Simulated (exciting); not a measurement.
Consider Sr2HfO4, space group I4/mmm.

```
Hf Sr O
1.0
    -2.03927    2.03927    6.37291
     2.03927   -2.03927    6.37291
     2.03927    2.03927   -6.37291
Hf Sr O
1 2 4
Direct
  0.00000 0.00000 0.00000
  0.35268 0.35268 0.00000
  0.64732 0.64732 0.00000
  0.16370 0.16370 0.00000
  0.83630 0.83630 0.00000
  0.00000 0.50000 0.50000
  0.50000 0.00000 0.50000
```

Absorber: atom 6, with 2 Hf at 2.04 Å (linear, site symmetry mmm). Method: exciting, all-electron LAPW+lo, LDA, exchange and screened direct term (singlet BSE), 3×3×3 shifted k points, 51 conduction bands, |G+q| up to 3 bohr⁻¹, full RPA screening with nempty = 82, Lorentzian half width 0.45 eV.

What does the O K spectrum look like, and is there a bound core exciton?

Bound core exciton? Yes on this mesh: the first bright state (over 5 % of the brightest) lies at -0.57 eV from the Kohn–Sham onset and at -1.13 eV from the lowest bare transition of its own mesh. Maxima (height): 0.2 eV (0.80), 2.4 eV (0.49), 5.8 eV (0.47), 7.7 eV (0.33), 9.1 eV (0.27), 15.4 eV (0.13) and 17.5 eV (0.13).

Energy from the Kohn–Sham onset, core level to the lowest empty state found on the meshes used; Im ε in relative units:

| E (eV) | Im ε |
| --- | --- |
| -4.0 | 0.02 |
| -3.5 | 0.02 |
| -3.0 | 0.03 |
| -2.5 | 0.04 |
| -2.0 | 0.05 |
| -1.5 | 0.08 |
| -1.0 | 0.14 |
| -0.5 | 0.30 |
| 0.0 | 0.72 |
| 0.5 | 0.66 |
| 1.0 | 0.50 |
| 1.5 | 0.47 |
| 2.0 | 0.45 |
| 2.5 | 0.49 |
| 3.0 | 0.39 |
| 3.5 | 0.29 |
| 4.0 | 0.26 |
| 4.5 | 0.25 |
| 5.0 | 0.28 |
| 5.5 | 0.38 |
| 6.0 | 0.46 |
| 6.5 | 0.30 |
| 7.0 | 0.26 |
| 7.5 | 0.32 |
| 8.0 | 0.31 |
| 8.5 | 0.25 |
| 9.0 | 0.27 |
| 9.5 | 0.25 |
| 10.0 | 0.20 |
| 10.5 | 0.16 |
| 11.0 | 0.13 |
| 11.5 | 0.11 |
| 12.0 | 0.10 |
| 12.5 | 0.10 |
| 13.0 | 0.09 |
| 13.5 | 0.08 |
| 14.0 | 0.09 |
| 14.5 | 0.11 |
| 15.0 | 0.13 |
| 15.5 | 0.13 |
| 16.0 | 0.12 |
| 16.5 | 0.13 |
| 17.0 | 0.13 |
| 17.5 | 0.13 |
| 18.0 | 0.13 |
| 18.5 | 0.12 |
| 19.0 | 0.11 |
| 19.5 | 0.09 |
| 20.0 | 0.07 |
| 20.5 | 0.07 |
| 21.0 | 0.07 |
| 21.5 | 0.07 |
| 22.0 | 0.07 |
| 22.5 | 0.07 |

Binding energies aren't converged on 27 k points, and fine structure above the first lines is partly noise of the mesh. The kernel cutoff is low for a compact core orbital, so the effect of exchange is a lower bound. The zero comes from the unshifted 3×3×5 ground-state mesh; it is exact only where the band minimum lies on that mesh. The Kohn–Sham onset, 503 eV, is no photon energy: the scale needs a rigid shift. Bands and screening come from semilocal DFT, whose small gap overscreens. Vibrations and energy-dependent lifetimes are left out. The structure is a Materials Project entry, computed there, and may be a hypothetical form.

Measured cost of this study's runs, whether or not they are used above (exciting, LDA, LAPW, Sr2HfO4, 7 atoms), on shared hosts:

| run | k-mesh | empty bands | hardware | runs | wall time |
| --- | --- | --- | --- | --- | --- |
| SCF | 3×3×5 | – | 4 MPI ranks of Intel Xeon at 2.70GHz | 2 | 3.6 to 3.9 min each |
| core-level BSE | 3×3×3 | 51 | 4 MPI ranks of Intel Xeon at 2.70GHz | 1 | 39 min |
| core-level BSE, from stored matrix elements | 3×3×3 | 51 | 4 MPI ranks of Intel Xeon at 2.70GHz | 1 | 27 min |
| independent-particle core spectrum, from stored matrix elements | 3×3×3 | 51 | 4 threads of Intel Xeon at 2.70GHz | 1 | 4.5 s |
| core-level BSE without the direct term, from stored matrix elements | 3×3×3 | 51 | 4 threads of Intel Xeon at 2.70GHz | 1 | 27 s |
| core-level BSE without exchange, from stored matrix elements | 3×3×3 | 51 | 4 threads of Intel Xeon at 2.70GHz | 1 | 26 s |
| core-level BSE, from stored matrix elements | 3×3×3 | 51 | 4 threads of Intel Xeon at 2.70GHz | 1 | 27 s |
| SCF (altered settings) | 3×3×5 | – | 4 MPI ranks of Intel Xeon at 2.70GHz | 1 | 93 s |

Each time is that of one step. Some steps read the files of earlier runs, which need not all be listed here.

[Banner, clock and machine lines of the logs are left out without a mark of their own.]

[Logs are printed without paths, hosts, clocks, repeated set-up lines and the standing remarks that a program may print on its own settings, such as how far it seeks lower states.]

[Hosts, paths, dates, database ids (printed as entryN), source tags and the programs' standing remarks are cut or masked in the printed files.]
